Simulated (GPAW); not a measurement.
**MnBr2: cost and accuracy of the plane-wave cutoff**

Wanted: the cheapest choice of the plane-wave cutoff that holds the magnetic results of MnBr2.

Main program and level: GPAW 26.7.0; revPBE; plane waves with GPAW's PAW setups, scalar-relativistic.

The database entry behind the starting cell has ideal inner coordinates that were not refined, so it need not match the best structure at ambient conditions.

**1. Set-up**

Symmetry: P-3m1, No. 164, trigonal system. Conventional cell: a = 3.820 Å, b = 3.820 Å, c = 6.190 Å, α = 90.00°, β = 90.00°, γ = 120.00°. Nearest to Mn lie 6 Br at 2.69 Å. Br has 3 Mn at 2.69 Å nearest. Farther neighbours and most contacts between anions are not listed.

Structure file:

```
Mn Br
1.0
     3.82000    0.00000    0.00000
    -1.91000    3.30822    0.00000
     0.00000    0.00000    6.19000
Mn Br
1 2
Cartesian
  0.0000 0.0000 0.0000
  0.0000 2.2055 1.5475
  1.9100 1.1027 4.6425
```

**2. Rung 1 (250 eV), start ferro +**

The ladder starts at a low cutoff and climbs, to see from where on the results stand still.

The input, order1.py:

```python
import json
import numpy as np
from ase import Atoms
from ase.parallel import paropen, parprint
from gpaw import GPAW

atoms = Atoms(['Mn', 'Br', 'Br'],
    cell=[[3.82, 0.0, 0.0],
         [-1.91, 3.30821704, 0.0],
         [0.0, 0.0, 6.19]],
    scaled_positions=[[0.0, 0.0, 0.0],
         [0.33333333, 0.66666667, 0.25],
         [0.66666667, 0.33333333, 0.75]],
    pbc=True,
    magmoms=[4.5, 0.0, 0.0])
atoms.calc = GPAW(mode={'name': 'pw', 'ecut': 250},
    xc='revPBE',
    kpts={'size': (6, 6, 6), 'gamma': True},
    occupations={'name': 'fermi-dirac', 'width': 0.02},
    convergence={'density': 1e-05, 'energy': 1e-05},
    maxiter=200,
    symmetry={'tolerance': 1e-4},
    txt='order1.txt')
e = atoms.get_potential_energy(force_consistent=True)
res = {'free_energy': e, 'energy_sigma0': atoms.get_potential_energy(), 'fermi_energy': atoms.calc.get_fermi_level()}
res['moments'] = atoms.get_magnetic_moments().tolist()
res['total'] = atoms.get_magnetic_moment()
parprint('site moments (muB):', np.round(res['moments'], 3))
parprint(f"total moment: {res['total']:.3f} muB")
parprint(f'free energy: {e:.6f} eV')
atoms.calc.write('order1.gpw')
with paropen('results.json', 'w') as f:
    json.dump(res, f)
```

The run is started by

```sh
> OMP_NUM_THREADS=1 mpirun -n 2 gpaw python order1.py > order1.log
```

Numbers of over 12 decimals in the logs are rounded to 6 here.

Log:

```text
site moments (muB): [4.333 0.094 0.094]
total moment: 5.000 muB
free energy: -14.228533 eV

--- order1.txt ---
Input parameters:
  mode=PW(ecut=250),
  convergence={'density': 1e-05, 'energy': 1e-05},
  kpts=MonkhorstPack(size=(6, 6, 6), gamma=True),
  maxiter=200,
  occupations=Occupations(name='fermi-dirac', width=0.02),
  symmetry=Symmetry(tolerance=0.0001),
  xc=XC(name='revPBE')

Diagonalizing LCAO Hamiltonian
Converting LCAO to pw mode

             Br

         Br

       Mn

Atoms  # Å, Bohr magnetons
|   | symbol |         x |        y |        z |    initial magnetic moments |
|---|--------|-----------|----------|----------|-----------------------------|
| 0 |     Mn |  0.000000 | 0.000000 | 0.000000 | ( 0.0000,  0.0000,  4.5000) |
| 1 |     Br | -0.000000 | 2.205478 | 1.547500 | ( 0.0000,  0.0000,  0.0000) |
| 2 |     Br |  1.910000 | 1.102739 | 4.642500 | ( 0.0000,  0.0000,  0.0000) |

Unit cell  # Å
| periodic |         x |        y |        z |  lengths |     angles |
|----------|-----------|----------|----------|----------|------------|
|      yes |  3.820000 | 0.000000 | 0.000000 | 3.820000 |  90.000000 |
|      yes | -1.910000 | 3.308217 | 0.000000 | 3.820000 |  90.000000 |
|      yes |  0.000000 | 0.000000 | 6.190000 | 6.190000 | 120.000000 |

Number of symmetries: 12

BZ-sampling:
  Number of BZ points: 216
  Number of IBZ points: 34

  Monkhorst-Pack size: [6, 6, 6]
  Monkhorst-Pack shift: [0.083333, 0.083333, 0.083333]

Plane wave coefficients: 732
Cutoff: 250.0 eV

Spin-components: 2 (collinear spins)
Bands:           21
Projectors:      16
Spin-degeneracy: 1
Datatype:        complex128

Parallelization:
  kpt:    2
  domain: 1
  band:   1

Density:
  Valence electrons: 29.0
  Components: 2
  Grid points: [14 14 24]
  Charge: 0.0  # |e|

Potential:
  Grid points: [14 14 24]

[... setups left out ...]
Reference energy: -173331.718608  # eV

eigensolver:
  PPCG
  Converge bands: occupied
  niter=2

density mixing:
  MSR1-Mixer
  Pratt-step length: 0.05
  Maximum mixing coefficient: 0.75
  Old densities: 10
  SVD Regularization: 0.005
  Good broyden scale: 1.0
  Trust region scale: 1.0
  Backstep threshold: 4.0
  History deletion threshold: 6.0
  Fourier metric: weight=20.0, sigma=0.015

occupation numbers:
  Fermi-Dirac:
    width: 0.0200  # eV

poisson solver:
  ecut: 2000.0  # eV

xc functional:
  name: revPBE with 2 nearest neighbor stencil

convergence criteria:
- Maximum integral of absolute [dens]ity change: 1e-05 electrons / valence electron
- Maximum [total energy] change in last 3 cyles: 1e-05 eV / valence electron
- Maximum integral of absolute [eigenst]ate change: 4e-08 eV^2 / valence electron
maximum number of iterations: 200

SCF iterations
|iter     |      energy | eigst |  dens |  magmom |
|---------|-------------|-------|-------|---------|
|iter:   1|       0s |  -14.264637 | -0.66 |       |  +4.5023|
|iter:   2|       1s |  -14.238273 | -2.57 | -1.18 |  +4.5272|
|iter:   3|       2s |  -14.219831 | -2.30 | -1.21 |  +4.8438|
|iter:   4|       3s |  -14.231115 | -2.57 | -1.68 |  +4.9554|
|iter:   5|       3s |  -14.226846 | -3.24 | -2.11 |  +4.9685|
|iter:   6|       4s |  -14.228468 | -4.04 | -2.32 |  +5.0022|
|iter:   7|       5s |  -14.228521 | -5.42 | -3.16 |  +5.0018|
|iter:   8|       6s |  -14.228532c| -6.40 | -3.48 |  +4.9999|
|iter:   9|       7s |  -14.228533c| -7.17 | -4.13 |  +5.0000|
|iter:  10|       7s |  -14.228533c| -7.71c| -4.63 |  +5.0000|
|iter:  11|       8s |  -14.228533c| -8.43c| -5.33c|  +5.0000|

Converged in 11 steps
Energy contributions relative to reference atoms: (reference = -173331.718608)

Energy contributions:
  Kinetic:          31.671297
  Coulomb:         -27.947293
  Zero:              0.364071
  External:          0.000000
  Xc:              -18.316608
  Entropy:          -0.000000
  Spinorbit:         0.000000
  ----------------------------
  Free energy:     -14.228533
  Extrapolated:    -14.228533

dipole moment: (-4.169891, -7.222463, -13.513940)  # |e|*Ang

Total magnetic moment: (0.000000, 0.000000, 4.999996)

Local magnetic moments
|        x |        y |        z |
|----------|----------|----------|
| 0.000000 | 0.000000 | 4.333310 |  # Mn   0
| 0.000000 | 0.000000 | 0.094093 |  # Br   1
| 0.000000 | 0.000000 | 0.094093 |  # Br   2

Fermi level: 3.632
Eigenvalues  # (at kpt = [0.000, 0.000, 0.000])
| band index |      eig [eV] | occ [0-1] |      eig [eV] | occ [0-1] |
|------------|---------------|-----------|---------------|-----------|
|          0 |       -77.999 |     1.000 |       -73.122 |     1.000 |
|        ... |               |           |               |           |
|          7 |        -0.475 |     1.000 |         0.805 |     1.000 |
|          8 |        -0.475 |     1.000 |         0.805 |     1.000 |
|          9 |         0.856 |     1.000 |         1.787 |     1.000 |
|         10 |         0.856 |     1.000 |         1.787 |     1.000 |
|         11 |         1.124 |     1.000 |         1.913 |     1.000 |
|         12 |         1.660 |     1.000 |         5.084 |     0.000 |
|         13 |         1.660 |     1.000 |         5.086 |     0.000 |
|         14 |         1.790 |     1.000 |         5.206 |     0.000 |
|         15 |         3.044 |     1.000 |         5.973 |     0.000 |
|         16 |         3.044 |     1.000 |         5.973 |     0.000 |
|         17 |         6.058 |     0.000 |         6.896 |     0.000 |
|         18 |         7.873 |     0.000 |         8.402 |     0.000 |
|         19 |        10.979 |     0.000 |        11.833 |     0.000 |
|         20 |        10.979 |     0.000 |        11.833 |     0.000 |

Gap: 1.522 eV
Transition (v -> c):
  (s=0, k=3, n=16, [0.00, 0.00, 0.50]) -> (s=1, k=30, n=12, [0.50, 0.50, 0.00])
Direct/indirect transitions are different
Direct gap: 1.601 eV
Transition at: (s=0->1, k=30, n=16, [0.50, 0.50, 0.00])
```

Wall time 10 s (2 MPI ranks of Arm Neoverse V2, shared host); peak memory 0.34 GiB; 20 s of CPU time.

Spin moment in the augmentation sphere by atom:

| atom | spin moment in the augmentation sphere (μB) |
| --- | --- |
| Mn1 | 4.33 |
| Br2 | 0.09 |
| Br3 | 0.09 |

This step gave:

* magnetization: 5.000 μB
* final state: ferromagnetic

After 11 cycles the largest moment stands at 4.33 μB.

**3. Rung 1 (250 eV), start antiferro q=(0,1/2,0) +-**

The second start gives the energy difference between the two end states, the quantity that is followed up the ladder. Its q is in fractions of the reciprocal vectors of the first run's cell.

The input, order2.py:

```python
import json
import numpy as np
from ase import Atoms
from ase.parallel import paropen, parprint
from gpaw import GPAW

atoms = Atoms(['Mn', 'Mn', 'Br', 'Br', 'Br', 'Br'],
    cell=[[3.82, 0.0, 0.0],
         [-3.82, 6.61643408, 0.0],
         [0.0, 0.0, 6.19]],
    scaled_positions=[[0.0, 0.0, 0.0],
         [0.0, 0.5, 0.0],
         [0.33333333, 0.33333333, 0.25],
         [0.33333333, 0.83333333, 0.25],
         [0.66666667, 0.16666667, 0.75],
         [0.66666667, 0.66666667, 0.75]],
    pbc=True,
    magmoms=[4.5, -4.5, 0.0, 0.0, 0.0, 0.0])
atoms.calc = GPAW(mode={'name': 'pw', 'ecut': 250},
    xc='revPBE',
    kpts={'size': (6, 3, 6), 'gamma': True},
    occupations={'name': 'fermi-dirac', 'width': 0.02},
    convergence={'density': 1e-05, 'energy': 1e-05},
    maxiter=200,
    symmetry={'tolerance': 1e-4},
    txt='order2.txt')
e = atoms.get_potential_energy(force_consistent=True)
res = {'free_energy': e, 'energy_sigma0': atoms.get_potential_energy(), 'fermi_energy': atoms.calc.get_fermi_level()}
res['moments'] = atoms.get_magnetic_moments().tolist()
res['total'] = atoms.get_magnetic_moment()
parprint('site moments (muB):', np.round(res['moments'], 3))
parprint(f"total moment: {res['total']:.3f} muB")
parprint(f'free energy: {e:.6f} eV')
atoms.calc.write('order2.gpw')
with paropen('results.json', 'w') as f:
    json.dump(res, f)
```

The run is started by

```sh
> OMP_NUM_THREADS=1 mpirun -n 2 gpaw python order2.py > order2.log
```

Log:

```text
site moments (muB): [ 4.307 -4.307 -0.028  0.028  0.028 -0.028]
total moment: 0.000 muB
free energy: -28.495571 eV

--- order2.txt ---
Input parameters:
  mode=PW(ecut=250),
  convergence={'density': 1e-05, 'energy': 1e-05},
  kpts=MonkhorstPack(size=(6, 3, 6), gamma=True),
  maxiter=200,
  occupations=Occupations(name='fermi-dirac', width=0.02),
  symmetry=Symmetry(tolerance=0.0001),
  xc=XC(name='revPBE')

Diagonalizing LCAO Hamiltonian
Converting LCAO to pw mode

               Br

                 Br
           Br

             Br
         Mn

            Mn

Atoms  # Å, Bohr magnetons
|   | symbol |         x |        y |        z |    initial magnetic moments |
|---|--------|-----------|----------|----------|-----------------------------|
| 0 |     Mn |  0.000000 | 0.000000 | 0.000000 | ( 0.0000,  0.0000,  4.5000) |
| 1 |     Mn | -1.910000 | 3.308217 | 0.000000 | ( 0.0000,  0.0000, -4.5000) |
| 2 |     Br |  0.000000 | 2.205478 | 1.547500 | ( 0.0000,  0.0000,  0.0000) |
| 3 |     Br | -1.910000 | 5.513695 | 1.547500 | ( 0.0000,  0.0000,  0.0000) |
| 4 |     Br |  1.910000 | 1.102739 | 4.642500 | ( 0.0000,  0.0000,  0.0000) |
| 5 |     Br | -0.000000 | 4.410956 | 4.642500 | ( 0.0000,  0.0000,  0.0000) |

Number of symmetries: 2

BZ-sampling:
  Number of BZ points: 108
  Number of IBZ points: 56

  Monkhorst-Pack size: [6, 3, 6]
  Monkhorst-Pack shift: [0.083333, 0.0, 0.083333]

Plane wave coefficients: 1436
Cutoff: 250.0 eV

Spin-components: 2 (collinear spins)
Bands:           39
Projectors:      32
Spin-degeneracy: 1
Datatype:        complex128

Parallelization:
  kpt:    2
  domain: 1
  band:   1

[...]
Zero:              0.731295
  External:          0.000000
  Xc:              -36.407703
  Entropy:           0.000000
  Spinorbit:         0.000000
  ----------------------------
  Free energy:     -28.495571
  Extrapolated:    -28.495571

dipole moment: (-8.340182, -14.445638, -27.029194)  # |e|*Ang

Total magnetic moment: (0.000000, 0.000000, 0.000000)

Local magnetic moments
|        x |        y |         z |
|----------|----------|-----------|
| 0.000000 | 0.000000 |  4.307485 |  # Mn   0
| 0.000000 | 0.000000 | -4.307485 |  # Mn   1
| 0.000000 | 0.000000 | -0.028005 |  # Br   2
| 0.000000 | 0.000000 |  0.028005 |  # Br   3
| 0.000000 | 0.000000 |  0.028005 |  # Br   4
| 0.000000 | 0.000000 | -0.028005 |  # Br   5

Fermi level: 3.885
Eigenvalues  # (at kpt = [0.000, 0.000, 0.000])
| band index |      eig [eV] | occ [0-1] |      eig [eV] | occ [0-1] |
|------------|---------------|-----------|---------------|-----------|
|          0 |       -77.991 |     1.000 |       -77.991 |     1.000 |
|        ... |               |           |               |           |
|         21 |         0.944 |     1.000 |         0.944 |     1.000 |
|         22 |         1.264 |     1.000 |         1.264 |     1.000 |
|         23 |         1.390 |     1.000 |         1.390 |     1.000 |
|         24 |         1.719 |     1.000 |         1.719 |     1.000 |
[...]
|         34 |         6.392 |     0.000 |         6.392 |     0.000 |
|         35 |         8.086 |     0.000 |         8.086 |     0.000 |
|         36 |         8.126 |     0.000 |         8.126 |     0.000 |
|        ... |               |           |               |           |
|         38 |        11.441 |     0.000 |        11.441 |     0.000 |

Gap: 1.846 eV
Transition (v -> c):
  (s=1, k=3, n=28, [0.00, 0.00, 0.50]) -> (s=1, k=0, n=29, [0.00, 0.00, 0.00])
Direct/indirect transitions are different
Direct gap: 1.865 eV
Transition at: (s=1, k=3, n=28, [0.00, 0.00, 0.50])

[key lines of the parts left out:]
Converged in 11 steps
```

The job ended after 56 s (2 MPI ranks; peak memory 0.47 GiB; 1.9 min of CPU time).

Spin moment in the augmentation sphere by atom:

| atom | spin moment in the augmentation sphere (μB) |
| --- | --- |
| Mn1 | 4.31 |
| Mn2 | -4.31 |
| Br3 | -0.03 |
| Br4 | 0.03 |
| Br5 | 0.03 |
| Br6 | -0.03 |

Numbers from this step:

```
magnetization : 0 μB
final state   : antiferromagnetic
```

This start lies -19.3 meV a seeded atom from the first; its largest moment is 4.31 μB.

**4. Rung 2 (325 eV), start ferro +**

order1.py is the script of step 2 with these lines changed:

```diff
@@ -15,3 +15,3 @@
     magmoms=[4.5, 0.0, 0.0])
-atoms.calc = GPAW(mode={'name': 'pw', 'ecut': 250},
+atoms.calc = GPAW(mode={'name': 'pw', 'ecut': 325},
     xc='revPBE',
```

The run is started by

```sh
> OMP_NUM_THREADS=1 mpirun -n 2 gpaw python order1.py > order1.log
```

Log:

```text
site moments (muB): [4.335 0.094 0.094]
total moment: 5.000 muB
free energy: -14.399984 eV

--- order1.txt ---
Input parameters:
  mode=PW(ecut=325),
  convergence={'density': 1e-05, 'energy': 1e-05},
  kpts=MonkhorstPack(size=(6, 6, 6), gamma=True),
  maxiter=200,
  occupations=Occupations(name='fermi-dirac', width=0.02),
  symmetry=Symmetry(tolerance=0.0001),
  xc=XC(name='revPBE')

Diagonalizing LCAO Hamiltonian
[...]
|         18 |         7.871 |     0.000 |         8.400 |     0.000 |
|         19 |        10.977 |     0.000 |        11.832 |     0.000 |
|         20 |        10.977 |     0.000 |        11.832 |     0.000 |

Gap: 1.527 eV
Transition (v -> c):
  (s=0, k=3, n=16, [0.00, 0.00, 0.50]) -> (s=1, k=30, n=12, [0.50, 0.50, 0.00])
Direct/indirect transitions are different
Direct gap: 1.607 eV
Transition at: (s=0->1, k=30, n=16, [0.50, 0.50, 0.00])

[key lines of the parts left out:]
Free energy:     -14.399984
Converged in 11 steps
dipole moment: (-4.171424, -7.225118, -13.518908)  # |e|*Ang
Fermi level: 3.612
```

It took 13 s on 2 MPI ranks; peak memory 0.36 GiB.

This step gave:

```
magnetization  : 5.000 μB
final state    : ferromagnetic
largest moment : 4.335 μB
```

The largest moment is that of rung 1, at 1.3 times its CPU time.

**5. Rung 2 (325 eV), start antiferro q=(0,1/2,0) +-**

order2.py is the script of step 3 with these lines changed:

```diff
@@ -18,3 +18,3 @@
     magmoms=[4.5, -4.5, 0.0, 0.0, 0.0, 0.0])
-atoms.calc = GPAW(mode={'name': 'pw', 'ecut': 250},
+atoms.calc = GPAW(mode={'name': 'pw', 'ecut': 325},
     xc='revPBE',
```

The run is started by

```sh
> OMP_NUM_THREADS=1 mpirun -n 2 gpaw python order2.py > order2.log
```

Log:

```text
site moments (muB): [ 4.31  -4.31  -0.028  0.028  0.028 -0.028]
total moment: 0.000 muB
free energy: -28.838053 eV

--- order2.txt ---
Input parameters:
  mode=PW(ecut=325),
  convergence={'density': 1e-05, 'energy': 1e-05},
  kpts=MonkhorstPack(size=(6, 3, 6), gamma=True),
  maxiter=200,
  occupations=Occupations(name='fermi-dirac', width=0.02),
  symmetry=Symmetry(tolerance=0.0001),
  xc=XC(name='revPBE')

[...]
|         35 |         8.084 |     0.000 |         8.084 |     0.000 |
|         36 |         8.128 |     0.000 |         8.128 |     0.000 |
|        ... |               |           |               |           |
|         38 |        11.456 |     0.000 |        11.456 |     0.000 |

Gap: 1.851 eV
Transition (v -> c):
  (s=1, k=3, n=28, [0.00, 0.00, 0.50]) -> (s=1, k=0, n=29, [0.00, 0.00, 0.00])
Direct/indirect transitions are different
Direct gap: 1.870 eV
Transition at: (s=1, k=3, n=28, [0.00, 0.00, 0.50])

[key lines of the parts left out:]
Free energy:     -28.838053
Converged in 11 steps
dipole moment: (-8.343217, -14.450896, -27.039032)  # |e|*Ang
Fermi level: 3.880
```

It took 72 s on 2 MPI ranks; peak memory 0.56 GiB.

Read from the output:

| Property | Result |
| --- | --- |
| magnetization | 0 μB |
| final state | antiferromagnetic |
| largest moment | 4.310 μB |

This start lies -19.0 meV a seeded atom from the first, a change of +0.2 meV since rung 1; its largest moment is 4.31 μB.

**6. Rung 3 (400 eV), start ferro +**

order1.py is the script of step 4 with these lines changed:

```diff
@@ -15,3 +15,3 @@
     magmoms=[4.5, 0.0, 0.0])
-atoms.calc = GPAW(mode={'name': 'pw', 'ecut': 325},
+atoms.calc = GPAW(mode={'name': 'pw', 'ecut': 400},
     xc='revPBE',
```

The run is started by

```sh
> OMP_NUM_THREADS=1 mpirun -n 2 gpaw python order1.py > order1.log
```

Log:

```text
site moments (muB): [4.339 0.094 0.094]
total moment: 5.000 muB
free energy: -14.449723 eV

--- order1.txt ---
Input parameters:
  mode=PW(ecut=400),
  convergence={'density': 1e-05, 'energy': 1e-05},
  kpts=MonkhorstPack(size=(6, 6, 6), gamma=True),
  maxiter=200,
  occupations=Occupations(name='fermi-dirac', width=0.02),
  symmetry=Symmetry(tolerance=0.0001),
  xc=XC(name='revPBE')

Diagonalizing LCAO Hamiltonian
[...]
|         18 |         7.871 |     0.000 |         8.398 |     0.000 |
|         19 |        10.979 |     0.000 |        11.832 |     0.000 |
|         20 |        10.979 |     0.000 |        11.832 |     0.000 |

Gap: 1.531 eV
Transition (v -> c):
  (s=0, k=3, n=16, [0.00, 0.00, 0.50]) -> (s=1, k=30, n=12, [0.50, 0.50, 0.00])
Direct/indirect transitions are different
Direct gap: 1.611 eV
Transition at: (s=0->1, k=30, n=16, [0.50, 0.50, 0.00])

[key lines of the parts left out:]
Free energy:     -14.449723
Converged in 11 steps
dipole moment: (-4.172050, -7.226203, -13.520938)  # |e|*Ang
Fermi level: 3.612
```

It took 20 s on 2 MPI ranks; peak memory 0.39 GiB; 39 s of CPU time.

Read from the output:

```yaml
magnetization: 5.000 μB
final_state: ferromagnetic
largest_moment: 4.339 μB
```

The largest moment is that of rung 2, at 1.5 times its CPU time.

**7. Rung 3 (400 eV), start antiferro q=(0,1/2,0) +-**

order2.py is the script of step 5 with these lines changed:

```diff
@@ -18,3 +18,3 @@
     magmoms=[4.5, -4.5, 0.0, 0.0, 0.0, 0.0])
-atoms.calc = GPAW(mode={'name': 'pw', 'ecut': 325},
+atoms.calc = GPAW(mode={'name': 'pw', 'ecut': 400},
     xc='revPBE',
```

The run is started by

```sh
> OMP_NUM_THREADS=1 mpirun -n 2 gpaw python order2.py > order2.log
```

Log:

```text
site moments (muB): [ 4.314 -4.314 -0.028  0.028  0.028 -0.028]
total moment: -0.000 muB
free energy: -28.937288 eV

--- order2.txt ---
Input parameters:
  mode=PW(ecut=400),
  convergence={'density': 1e-05, 'energy': 1e-05},
  kpts=MonkhorstPack(size=(6, 3, 6), gamma=True),
  maxiter=200,
  occupations=Occupations(name='fermi-dirac', width=0.02),
  symmetry=Symmetry(tolerance=0.0001),
  xc=XC(name='revPBE')

[...]
|         35 |         8.084 |     0.000 |         8.084 |     0.000 |
|         36 |         8.130 |     0.000 |         8.130 |     0.000 |
|        ... |               |           |               |           |
|         38 |        11.451 |     0.000 |        11.451 |     0.000 |

Gap: 1.856 eV
Transition (v -> c):
  (s=0, k=3, n=28, [0.00, 0.00, 0.50]) -> (s=0, k=0, n=29, [0.00, 0.00, 0.00])
Direct/indirect transitions are different
Direct gap: 1.874 eV
Transition at: (s=0, k=3, n=28, [0.00, 0.00, 0.50])

[key lines of the parts left out:]
Free energy:     -28.937288
Converged in 11 steps
dipole moment: (-8.344457, -14.453044, -27.043050)  # |e|*Ang
Fermi level: 3.881
```

Elapsed: 1.9 min, on 2 MPI ranks; peak memory 0.65 GiB; 3.8 min of CPU time.

Read from the output:

```yaml
magnetization: 0 μB
final_state: antiferromagnetic
largest_moment: 4.314 μB
```

This start lies -18.9 meV a seeded atom from the first, a change of +0.1 meV since rung 2; its largest moment is 4.31 μB.

[end of part 1 of 2]

[Logs and program files are shortened in this print: banners, set-up blocks, solver, clock and traceback lines can be left out without a mark of their own.]

[Logs are printed without paths, hosts, clocks, repeated set-up lines and the standing remarks that a program may print on its own settings, such as how far it seeks lower states.]

[Hosts, paths, dates, database ids (printed as entryN), source tags and the programs' standing remarks are cut or masked in the printed files.]

[Where a cell is said to come from a database of computed structures, the database is the Materials Project.]
